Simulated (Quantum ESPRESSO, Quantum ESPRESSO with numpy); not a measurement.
# GaP: gap against imposed strain, fitted and tested on a withheld row

System: GaP, 1 Ga and 1 P in the cell. From the study “GaP under biaxial strain, [001] free”.

Method: DFT PBEsol, scalar-relativistic, plane waves, GBRV ultrasoft pseudopotentials (Quantum ESPRESSO 7.5). Settings shared by all rows: cutoff 45 Ry, 8×8×8 k-mesh. Under compression the gap changes by -112 meV for each per cent of compression (line through 5 points, worst residual 1 meV). Under tension the gap changes by -158 meV for each per cent of tension (line through 5 points, worst residual 2 meV). The strain splits the valence top: the next level lies 112 meV below it at -1 % and 106 meV below it at +1 %. Without spin–orbit coupling, spacings that are not well above its splitting, and the hole masses, are not those of the real crystal. Semilocal functionals usually give gaps that are too small, and light masses that are too light along with them. Spin–orbit coupling is left out, which can shift and split bands of the heavier elements.

In-plane strain imposed, axis [001] free.

The table, with one value held back:

| imposed strain | gap (eV) |
| --- | --- |
| -0.02 | 1.2214 |
| -0.015 | 1.2790 |
| -0.01 | 1.3353 |
| -0.005 | 1.3915 |
| 0 | ? |
| 0.005 | 1.3673 |
| 0.01 | 1.2853 |
| 0.015 | 1.2069 |
| 0.02 | 1.1294 |

Q: Choose a law, fit it, and give the withheld gap (imposed strain = 0).

**Law.** Strain of this kind splits degenerate edges, and another branch bounds the gap on each side of zero, so two straight lines meet in a kink at x = 0, where x is the imposed strain. In symbols, E_g = c0 + c1 min(x, 0) + c2 max(x, 0), with gap in eV.

**Fit.** Least squares on 8 rows gives c0 = 1.44685, c1 = 11.2253 and c2 = -15.9487.

| imposed strain | computed | fit | computed − fit |
| --- | --- | --- | --- |
| -0.02 | 1.2214 | 1.22234 | -0.00094 |
| -0.015 | 1.2790 | 1.27847 | 0.00053 |
| -0.01 | 1.3353 | 1.33460 | 0.00070 |
| -0.005 | 1.3915 | 1.39072 | 0.00078 |
| 0.005 | 1.3673 | 1.36711 | 0.00019 |
| 0.01 | 1.2853 | 1.28736 | -0.00206 |
| 0.015 | 1.2069 | 1.20762 | -0.00072 |
| 0.02 | 1.1294 | 1.12788 | 0.00152 |

The gap moves by -112 meV for each per cent of compression and by -159 meV for each per cent of tension.

**Prediction.** At imposed strain = 0 the law predicts 1.44685 eV. The computed value is 1.4452 eV, 0.00165 below the prediction (0.1 % of it). The row lies between fitted rows, so this is an interpolation. The miss is 1.5 times the rms residual of the fit, 0.00108.

Measured cost of this study's runs, whether or not they are used above (Quantum ESPRESSO's pw.x, PBEsol, GaP, 2 atoms, cutoff 45 Ry), all on 3 MPI ranks of Intel Xeon at 2.80GHz (Skylake/Cascade Lake), shared host:

| run | k-mesh | dense mesh | runs | wall time |
| --- | --- | --- | --- | --- |
| SCF | 6×6×6 | – | 1 | 7.2 s |
| cell relaxation | 8×8×8 | – | 1 | 32 s |
| SCF | 8×8×8 | – | 18 | 9.8 to 16 s each |
| states at fixed density | 12×12×12 | 12×12×12 | 9 | 17 to 27 s each |
| bands at fixed density | – | – | 35 | 4.5 to 33 s each |

Each time is that of one step. Some steps read the files of earlier runs, which need not all be listed here.

[Hosts, paths, dates, database ids (printed as entryN), source tags and the programs' standing remarks are cut or masked in the printed files.]
